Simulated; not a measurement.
# YVO4 (I4_1/amd):V_O, thermodynamic levels from a 24-atom cell

Wanted: the transition levels of a vacancy in YVO4 (I4_1/amd), from a cell of 24 host atoms with 1 O taken out.

Method: place-levels on PBEsol runs: charge-transition levels and formation energies with image-charge correction and potential alignment at the atomic sites; PAW set soft_1.

The experiments to compare with:

“The electronic structure of zircon-type orthovanadates: Effects of high-pressure and cation substitution” (2012, arxiv:1201.5248) reports for YVO4, zircon, by optical absorption and reflectance (flux-grown single crystal): band gap (direct gap at ambient pressure) 3.8 eV [experimental value restated in the paper's theory part; optical absorption edge].

**1. Starting point**

The cell holds 23 atoms: 4 Y, 4 V and 15 O. Cell: a = 7.108 Å, b = 7.108 Å, c = 6.240 Å, α = 90.0°, β = 90.0°, γ = 90.0°. It derives from YVO4 (space group I4_1/amd). Nearest the centre at fractional (0.185, 0.500, 0.575): V7 at 1.71 Å, Y2 at 2.29 Å, Y3 at 2.42 Å, O15 at 2.62 Å, O20 at 2.67 Å, O22 at 2.86 Å, O16 at 2.86 Å, O10 at 3.03 Å.

Known beforehand: the electronic dielectric constant, (4.01, 4.01, 4.89), and the static one, (9.78, 9.78, 15.47), from a response run on this crystal (DFPT, PBEsol) at that run's own cell.

The cell's shortest repeat is 6.2 Å.

**2. What was run first**

Levels follow from differences of total energies between charge states, each relaxed by itself.

Each atom starts 0.05 Å or so off its site in a random direction: a symmetric start keeps its symmetry, and would miss off-centre moves and Jahn–Teller distortions. Forces are taken at one point at (¼, ¼, ¼). The cell holds 1 electron more than the neutral one, with a uniform background that keeps it neutral on the whole. The electron count is odd, so at least one spin is unpaired; this run locks the moment at 1 μB.

The sampling was tested on the host first: at the k-points planned (1x1x1 shifted 0.25 0.25 0.25) its energy lies 0.000 eV an atom from the dense-mesh value, under the bound of 0.02 eV set for this test; that bounds the host's error, not the defect's.

One state's input; the others differ in charge, spin, start and seed, and in occupations where the table says so.

The input, qm1_M1.relax/input.yaml:

```yaml
crystal:
  lattice:
    - [7.10835793, 0.0, 0.0]
    - [0.0, 7.10835793, 0.0]
    - [0.0, 0.0, 6.23950391]
  atoms:
    - { symbol: "Y", position: [0.0, 0.0, 0.0] }
    - { symbol: "Y", position: [0.5, 0.5, 0.5] }
    - { symbol: "Y", position: [0.0, 0.5, 0.25] }
    - { symbol: "Y", position: [0.5, 0.0, 0.75] }
    - { symbol: V, position: [0.0, 0.0, 0.5] }
    - { symbol: V, position: [0.5, 0.5, 0.0] }
    - { symbol: V, position: [0.0, 0.5, 0.75] }
    - { symbol: V, position: [0.5, 0.0, 0.25] }
    - { symbol: O, position: [0.18462198, 0.5, 0.57520486] }
    - { symbol: O, position: [0.68462198, 0.0, 0.07520486] }
    - { symbol: O, position: [0.0, 0.18462198, 0.32520486] }
    - { symbol: O, position: [0.5, 0.68462198, 0.82520486] }
    - { symbol: O, position: [0.0, 0.81537802, 0.32520486] }
    - { symbol: O, position: [0.5, 0.31537802, 0.82520486] }
    - { symbol: O, position: [0.31537802, 0.0, 0.07520486] }
    - { symbol: O, position: [0.81537802, 0.5, 0.57520486] }
    - { symbol: O, position: [0.0, 0.68462198, 0.92479514] }
    - { symbol: O, position: [0.5, 0.18462198, 0.42479514] }
    - { symbol: O, position: [0.18462198, 0.0, 0.67479514] }
    - { symbol: O, position: [0.68462198, 0.5, 0.17479514] }
    - { symbol: O, position: [0.31537802, 0.5, 0.17479514] }
    - { symbol: O, position: [0.81537802, 0.0, 0.67479514] }
    - { symbol: O, position: [0.0, 0.31537802, 0.92479514] }
    - { symbol: O, position: [0.5, 0.81537802, 0.42479514] }
  supercell: [1, 1, 1]
  defects: [{ vacancy: 8 }]
total_charge: -1
basis:
  ecutwfc: 420
  xc_grid: 2
hamiltonian:
  xc: pbesol
  pseudopotentials: { kind: paw, paw: { folder: soft_1 }, xc_functional: pbe }
kpoints:
  mp_grid: { grid: [1, 1, 1], shift: [0.25, 0.25, 0.25] }
magnetization:
  spin_polarized: true
  initial_magnetization: 1
  spin_locking: { lock_magnetization: hard }
scf:
  occupations: { method: fixed }
  max_iter: 60
output:
  forces: true
  charged_corrections: { epsilon: [4.01, 4.01, 4.89], static_epsilon: [9.78, 9.78, 15.47] }
relax:
  f_tol: 0.02
  max_steps: 80
  random_displacement: { amplitude: 0.05, seed: 9415 }
checkpoint:
  write: "../qm1_M1.relax.run"
  compress: false
  write_wavefunctions: true
  write_every: 100000
```

Command:

```sh
> dft run input.yaml --threads 4 --pin off --max-ram 15073MiB --backend cpu --events-out ev --progress --plain --runs-dir out
```

The relaxed structure is kept and the sampling changed to a 2×2×2 shifted mesh.

The run of this state that the levels use, under PBEsol:

The input, qm1_M1.point/input.yaml:

```yaml
crystal:
  checkpoint: "../qm1_M1.relax.run"
  host: checkpoint
total_charge: -1
basis:
  ecutwfc: 420
  xc_grid: 2
hamiltonian:
  xc: pbesol
  pseudopotentials: { kind: paw, paw: { folder: soft_1 }, xc_functional: pbe }
kpoints:
  mp_grid: { grid: [2, 2, 2], shift: [0.5, 0.5, 0.5] }
magnetization:
  spin_polarized: true
  initial_magnetization: 1
  spin_locking: { lock_magnetization: hard }
scf:
  occupations: { method: fermi_dirac, width: 0.01 }
  max_iter: 60
output:
  forces: true
  eigenvalues: true
  charged_corrections:
    epsilon: [4.01, 4.01, 4.89]
    static_epsilon: [9.78, 9.78, 15.47]
    defect_position: [0.184622, 0.5, 0.575205]
  eigenstates: { localisation: true }
  populations: true
  efg: {}
checkpoint:
  read: "../qm1_M1.relax.run"
  write: "../qm1_M1.point.run"
  compress: false
  write_wavefunctions: false
  write_every: 100000
```

Relaxations under PBEsol at one point at (¼, ¼, ¼); times on 4 threads of Intel Xeon Platinum 8488C (Sapphire Rapids), shared host:

| charge | moment (μB) | occupations | outcome | steps | largest displacement against the far atoms (Å) | time |
| --- | --- | --- | --- | --- | --- | --- |
| −1 | 1 | fixed | converged | 8 | 0.18 | 23 s |
| 0 | 0 | fixed | converged | 7 | 0.15 | 8 s |
| +1 | 1 | fixed | converged | 7 | 0.18 | 14 s |
| 0 | 2 | fixed | converged | 15 | 0.22 | 33 s |

Single points under PBEsol at a 2×2×2 shifted mesh; times on 4 threads of Intel Xeon Platinum 8488C (Sapphire Rapids), shared host:

| charge | moment (μB) | occupations | outcome | time |
| --- | --- | --- | --- | --- |
| −1 | 1 | fermi-dirac | converged | 16 s |
| 0 | 0 | fermi-dirac | converged | 4.9 s |
| +1 | 1 | fermi-dirac | converged | 12 s |
| 0 | 2 | fermi-dirac | converged | 13 s |

Distances (Å) from the ideal centre to the nearest atoms after relaxation with PBEsol:

| charge | moment (μB) | 1. | 2. | 3. | 4. | 5. | 6. |
| --- | --- | --- | --- | --- | --- | --- | --- |
| −1 | 1 | V 1.82 | Y 2.32 | O 2.49 | Y 2.52 | O 2.59 | O 2.81 |
| 0 | 0 | V 1.80 | Y 2.34 | O 2.53 | Y 2.53 | O 2.59 | O 2.80 |
| 0 | 2 | V 1.75 | Y 2.45 | O 2.49 | Y 2.54 | O 2.56 | O 2.85 |
| +1 | 1 | V 1.73 | Y 2.41 | O 2.48 | O 2.53 | Y 2.58 | O 2.81 |

**3. Levels against the band edges, PBEsol, a 2×2×2 shifted mesh**

A charged cell interacts with its images and the background, and its potential has another zero than the host's. place-levels removes the first by a point-charge model, screened by the static dielectric constant since the ions have relaxed around the charge, and the second by comparing potentials at atoms far from the defect.

The host is a run of the defect-free crystal in the same cutoffs, grids and k-points, so that basis and sampling errors cancel in part in the differences. Its band edges come from a run of the primitive cell that searches the zone for them. Chemical potentials are energies per atom of O (O2 molecule), run with the same functional and cutoff.

The input, levels.point.yaml:

```yaml
host:
  run: host.point.run
  levels_from: { run: edges.point.run }
states: [qm1_M1.point.run, q0.point.run, qp1_M1.point.run, q0_M2.point.run]
geometry_from:
  qm1_M1.point.run: qm1_M1.relax.run
  q0.point.run: q0.relax.run
  qp1_M1.point.run: qp1_M1.relax.run
  q0_M2.point.run: q0_M2.relax.run
  host.point.run: host.relax.run
chemical_potentials:
  O:
    energy: -558.291301
    dataset: <sha256 of the dataset>
epsilon: [4.01, 4.01, 4.89]
static_epsilon: [9.78, 9.78, 15.47]
vertical:
  - { from: qm1_M1.point.run, to: qm1_M1.point_neutral.run }
  - { from: qp1_M1.point.run, to: qp1_M1.point_neutral.run }
```

Command:

```sh
> dft place-levels levels.point.yaml -- --threads 4 --pin off --max-ram 15073MiB
```

Numbers of over 12 decimals in the logs are rounded to 6 here.

Output:

```text
[... repeated set-up lines and file paths are left out, and long positions are rounded to six places ...]
(+1/0) 2.445 eV above the valence edge, 0.488 eV under the conduction edge
(0/-1) 2.936 eV above the valence edge (+3.337 eV without the band-filling correction), in the conduction band
formation energy of charge +1: +3.148 eV with the Fermi level at the valence edge
formation energy of charge 0: +5.593 eV with the Fermi level at the valence edge
formation energy of charge -1: +8.528 eV with the Fermi level at the valence edge
vertical -1 to 0: no energy, since no alignment is typed
  the change from vertical[0].from (qm1_M1.point.run) to vertical[0].to (qm1_M1.point_neutral.run): by its potential at epsilon [4.01, 4.01, 4.89] it stands at 0.480 0.994 0.154, with an rms radius of about 4.1 Å (1.9 2.9 2.2 Å across the planes of the cell's [...]
vertical +1 to 0: no energy, since no alignment is typed
  the change from vertical[1].from (qp1_M1.point.run) to vertical[1].to (qp1_M1.point_neutral.run): by its potential at epsilon [4.01, 4.01, 4.89] it stands at 0.080 0.501 0.694, with an rms radius of about 1.4 Å (1.0 0.0 0.9 Å across the planes of the cell's [...]
  edges by pbesol of host.levels_from (edges.point.run), its mesh sampled to repeats of 35.50 Å (the valence edge +0.118 eV and the conduction edge -0.442 eV from those of the host's own run), gap 2.932 eV; the host is sampled to repeats of 18.92 Å
  the defect's cells are sampled to repeats of 18.92 Å, like sampling
  charge +1: -35173.3110 eV with its correction of +0.038 eV, at epsilon [9.78, 9.78, 15.47], aligned at sites: -0.2139 eV, mean over 12 atomic sites at or beyond 3.12 Å from the host's site at [0.1845, 0.5009, 0.5760] by the defect at [0.1846, 0.5000, [...]
  charge 0: +0.000 eV for its dipole among its images, +0.000 omitted
  charge -1: -35154.9300 eV with its correction of +0.193 eV, at epsilon [9.78, 9.78, 15.47], aligned at sites: +0.0585 eV, mean over 12 atomic sites at or beyond 3.12 Å from the host's site at [0.1845, 0.5009, 0.5760] by the defect at [0.1846, 0.5000, [...]
  charge 0: states[3] (q0_M2.point.run) stands 0.322 eV higher, with a moment of 2.00 μB against 0.00
  of the host: (host); of the run under geometry_from: seeded_moment_not_kept
  of states[2] (qp1_M1.point.run): its alignment with the host at atomic sites is doubtful: the mean over the far sites moves by +0.1363 eV from their farther parts to their nearer, more than 0.05 eV. [...]
  of states[1] (q0.point.run): its displacements don't fall off away from the defect: farther atoms stand 0.036 Å off the host's places. [...]
  of states[0] (qm1_M1.point.run): it parts from the run at its places by a charge that spreads by about 2.9 Å along one vector (1.2 Å or more is wide), by its potential at epsilon [4.01, 4.01, 4.89], taken for that of held ions (one typed too small widens [...]
  of states[3] (q0_M2.point.run): its displacements don't fall off away from the defect: farther atoms stand 0.053 Å off the host's places. [...]
  of vertical[0].from (qm1_M1.point.run): its moments differ from the host's by 1.2 Bohr magnetons in all (their sizes sum to 1.2), and by over 0.25 at 1 of the sites, 1 far from the defect: check that it is in the host's magnetic order and in its lowest [...]
  of vertical[0].to (qm1_M1.point_neutral.run): 1 atoms far from the defect have another moment or other orbitals than at the change's other end, and its energy holds that difference: end both runs in one magnetic state; [...]
  of vertical[1].from (qp1_M1.point.run): its displacements don't fall off away from the defect: farther atoms stand 0.05 Å off the host's places. [...]
  of vertical[1].to (qp1_M1.point_neutral.run): its displacements don't fall off away from the defect: farther atoms stand 0.05 Å off the host's places. [...]
```

It took 0.27 s on 4 threads of Intel Xeon Platinum 8488C (Sapphire Rapids), shared host.

Under PBEsol the gap is 2.93 eV, (+1/0) 2.44, (0/−1) 2.94 (with band filling) eV.

Levels between the charges placed, in eV above the valence top:

|  | gap (eV) | (+1/0) | (0/−1) |
| --- | --- | --- | --- |
| PBEsol | 2.93 | 2.44 | 2.94 |

Corrections by state:

| charge | moment (μB) | image terms and alignment (eV) | band filling (eV) | ε used | over the lowest of its charge, as the program ranks them, band filling apart (eV) |
| --- | --- | --- | --- | --- | --- |
| +1 | 1.0 | 0.038 | - | principal values (9.78, 9.78, 15.47) | 0.000 |
| 0 | 0.0 | 0.000 | - | - | 0.000 |
| −1 | 1.0 | 0.193 | -0.401 | principal values (9.78, 9.78, 15.47) | 0.000 |
| 0 | 2.0 | 0.000 | - | - | 0.322 |

The charged structures listed were also run neutral, and place-levels reads from each pair, by the potential or the spins, how wide the charge is by which they differ; that can be the carrier of either run.

| charge | rms radius (Å) | spread where it is widest against the cell (Å) | wide from (Å) | reading |
| --- | --- | --- | --- | --- |
| +1 | 1.4 | 0.91 | 1.08 | narrow |
| −1 | 4.1 | 2.92 | 1.23 | wide |

The neutral runs of these pairs need not share the spin of the lowest neutral state, and very wide values only mean spread over the cell.

From the program's caveats on the states, each cut to its opening words:

- charge +1 (1 μB): its alignment with the host at atomic sites is doubtful: the mean over the far sites moves by +0.1363 eV from their farther parts to their nearer, more than [...]
- charge +1 (1 μB): the far atoms show a dipole or second moment of the defect's charge, for which the correction takes or leaves out 0.057 eV: further moments aren't read, and [...]
- charge +1 (1 μB): its displacements don't fall off away from the defect: farther atoms stand 0.05 Å off the host's places
- charge 0: its displacements don't fall off away from the defect: farther atoms stand 0.036 Å off the host's places
- charge −1 (1 μB): it parts from the run at its places by a charge that spreads by about 2.9 Å along one vector (1.2 Å or more is wide), by its potential at epsilon [4.01, 4.01, [...]
- charge −1 (1 μB): a band-filling correction moves a carrier to the host's band edge, which changes its energy by -0.401 eV
- charge −1 (1 μB): the host's ions (past the first shell or, of a walk that freed a part, those that it held) aren't shown at rest: they stand up to 0.183 Å off their sites, 1.97 [...]
- charge −1 (1 μB): the far atoms show a dipole or second moment of the defect's charge, for which the correction takes or leaves out 0.112 eV: further moments aren't read, and [...]
- charge −1 (1 μB): its moments differ from the host's by 1.2 Bohr magnetons in all (their sizes sum to 1.2), and by over 0.25 at 1 of the sites, 1 far from the defect: check that [...]
- charge −1 (1 μB): its displacements don't fall off away from the defect: farther atoms stand 0.033 Å off the host's places
- charge 0 (2 μB): its displacements don't fall off away from the defect: farther atoms stand 0.053 Å off the host's places

Chemical potentials of the elements' reference phases, run alike. Formation energy by charge state (elemental references; gap 2.93 eV):

| charge | at valence top (eV) | at conduction bottom (eV) | correction included (eV) |
| --- | --- | --- | --- |
| +1 | 3.15 | 6.08 | 0.04 |
| 0 | 5.59 | 5.59 | 0.00 |
| −1 | 8.53 | 5.60 | -0.21 |

```
Fermi level (eV)  lowest formation energy (eV)
            0.00                          3.15
            0.27                          3.41
            0.53                          3.68
            0.80                          3.95
            1.07                          4.21
            1.33                          4.48
            1.60                          4.75
            1.87                          5.02
            2.13                          5.28
            2.40                          5.55
            2.67                          5.59
            2.93                          5.59
```

**4. The same at the relaxations' own k-points**

The relaxations' own energies give the levels at their sampling, for comparison.

The input, levels.relax_mesh.yaml:

```yaml
host:
  run: host.relax.run
  levels_from: { run: edges.relax.run }
states: [qm1_M1.relax.run, q0.relax.run, qp1_M1.relax.run, q0_M2.relax.run]
chemical_potentials:
  O:
    energy: -558.291301
    dataset: <sha256 of the dataset>
```

Command:

```sh
> dft place-levels levels.relax_mesh.yaml -- --threads 4 --pin off --max-ram 15073MiB
```

Output:

```text
(+1/0) 2.376 eV above the valence edge, 0.557 eV under the conduction edge
[...]
formation energy of charge +1: +3.136 eV with the Fermi level at the valence edge
formation energy of charge 0: +5.512 eV with the Fermi level at the valence edge
formation energy of charge -1: +8.444 eV with the Fermi level at the valence edge
  edges by pbesol of host.levels_from (edges.relax.run), its mesh sampled to repeats of 35.50 Å (the valence edge +0.118 eV and the conduction edge -0.444 eV from those of the host's own run), gap 2.932 eV; the host is sampled to repeats of 9.46 Å
[... the lines on each state left out ...]
```

It took 0.11 s on 4 threads.

Levels between neighbouring charges, in eV above the valence top:

|  | gap (eV) | (+1/0) | (0/−1) |
| --- | --- | --- | --- |
| one point at (¼, ¼, ¼) | 2.93 | 2.38 | 2.93 |
| a 2×2×2 shifted mesh | 2.93 | 2.44 | 2.94 |

Going from one point at (¼, ¼, ¼) to a 2×2×2 shifted mesh moves the levels that carry no band-filling term by up to 0.07 eV and formation energies against the elements by up to 0.08 eV; band-filling terms, which differ between samplings, are in these energies.

**5. place-levels, PBEsol, k-mesh 1x1x1 Gamma**

The energy is taken again at the zone centre alone, on the same structure.

qm1_M1.s0/input.yaml, as its differences from qm1_M1.point/input.yaml of step 2:

```diff
@@ -11,3 +11,3 @@
 kpoints:
-  mp_grid: { grid: [2, 2, 2], shift: [0.5, 0.5, 0.5] }
+  mp_grid: { grid: [1, 1, 1] }
 magnetization:
@@ -26,8 +26,5 @@
     defect_position: [0.184622, 0.5, 0.575205]
-  eigenstates: { localisation: true }
-  populations: true
-  efg: {}
 checkpoint:
   read: "../qm1_M1.relax.run"
-  write: "../qm1_M1.point.run"
+  write: "../qm1_M1.s0.run"
   compress: false
```

It took 3.2 s on 4 threads; peak memory 0.6 GiB.

The input, levels.s0.yaml:

```yaml
host:
  run: host.s0.run
  levels_from: { run: edges.s0.run }
states: [qm1_M1.s0.run, q0.s0.run, qp1_M1.s0.run, q0_M2.s0.run]
geometry_from:
  qm1_M1.s0.run: qm1_M1.relax.run
  q0.s0.run: q0.relax.run
  qp1_M1.s0.run: qp1_M1.relax.run
  q0_M2.s0.run: q0_M2.relax.run
  host.s0.run: host.relax.run
chemical_potentials:
  O:
    energy: -558.291301
    dataset: <sha256 of the dataset>
```

Command:

```sh
> dft place-levels levels.s0.yaml -- --threads 4 --pin off --max-ram 15073MiB
```

Output:

```text
(+1/0) 2.221 eV above the valence edge, 0.711 eV under the conduction edge
[...]
formation energy of charge +1: +3.098 eV with the Fermi level at the valence edge
formation energy of charge 0: +5.320 eV with the Fermi level at the valence edge
formation energy of charge -1: +8.292 eV with the Fermi level at the valence edge
  edges by pbesol of host.levels_from (edges.s0.run), its mesh sampled to repeats of 35.50 Å (the valence edge -0.038 eV and the conduction edge -0.020 eV from those of the host's own run), gap 2.932 eV; the host is sampled to repeats of 6.24 Å
[... the lines on each state left out ...]
```

Elapsed: 0.18 s, on 4 threads.

Under PBEsol the gap is 2.93 eV, (+1/0) 2.22, (0/−1) 2.97 (outside the gap) (with band filling) eV.

**6. Placing the levels, PBEsol, k-mesh 1x1x1 zone corner**

The energy is taken again at a 1×1×1 shifted mesh, on the same structure.

qm1_M1.s1/input.yaml, as its differences from qm1_M1.s0/input.yaml of step 5:

```diff
@@ -11,3 +11,3 @@
 kpoints:
-  mp_grid: { grid: [1, 1, 1] }
+  mp_grid: { grid: [1, 1, 1], shift: [0.5, 0.5, 0.5] }
 magnetization:
@@ -28,3 +28,3 @@
   read: "../qm1_M1.relax.run"
-  write: "../qm1_M1.s0.run"
+  write: "../qm1_M1.s1.run"
   compress: false
```

Run time: 4.9 s. Hardware: 4 threads; peak memory 0.7 GiB; 17 s of CPU time.

The input, levels.s1.yaml:

```yaml
host:
  run: host.s1.run
  levels_from: { run: edges.s1.run }
states: [qm1_M1.s1.run, q0.s1.run, qp1_M1.s1.run, q0_M2.s1.run]
geometry_from:
  qm1_M1.s1.run: qm1_M1.relax.run
  q0.s1.run: q0.relax.run
  qp1_M1.s1.run: qp1_M1.relax.run
  q0_M2.s1.run: q0_M2.relax.run
  host.s1.run: host.relax.run
chemical_potentials:
  O:
    energy: -558.291301
    dataset: <sha256 of the dataset>
```

Command:

```sh
> dft place-levels levels.s1.yaml -- --threads 4 --pin off --max-ram 15073MiB
```

Output:

```text
(+1/0) 2.582 eV above the valence edge, 0.351 eV under the conduction edge
[...]
formation energy of charge +1: +3.286 eV with the Fermi level at the valence edge
formation energy of charge 0: +5.867 eV with the Fermi level at the valence edge
formation energy of charge -1: +8.800 eV with the Fermi level at the valence edge
[...]
[... the lines on each state left out ...]
```

Elapsed: 0.17 s, on 4 threads.

Under PBEsol the gap is 2.93 eV, (+1/0) 2.58, (0/−1) 2.93 (with band filling) eV; the stage before (PBEsol, at other k-points) gave a gap of 2.93 eV and levels within 0.36 eV of these.

(Part 1 of 2 ends here.)

[Logs are printed without paths, hosts, clocks, repeated set-up lines and the standing remarks that a program may print on its own settings, such as how far it seeks lower states.]

[Hosts, paths, dates, database ids (printed as entryN), source tags and the programs' standing remarks are cut or masked in the printed files.]

[Where a table of states has a column of steps, it counts the stored structures, which are thinned; the runs took as many ionic steps or more.]

[A defect's name tells the site on which it was built; relaxed atoms can leave that site.]

[For some hosts the program warned that the k-mesh of the response run may be too coarse for force constants and the static dielectric constant; such warnings are not shown here.]
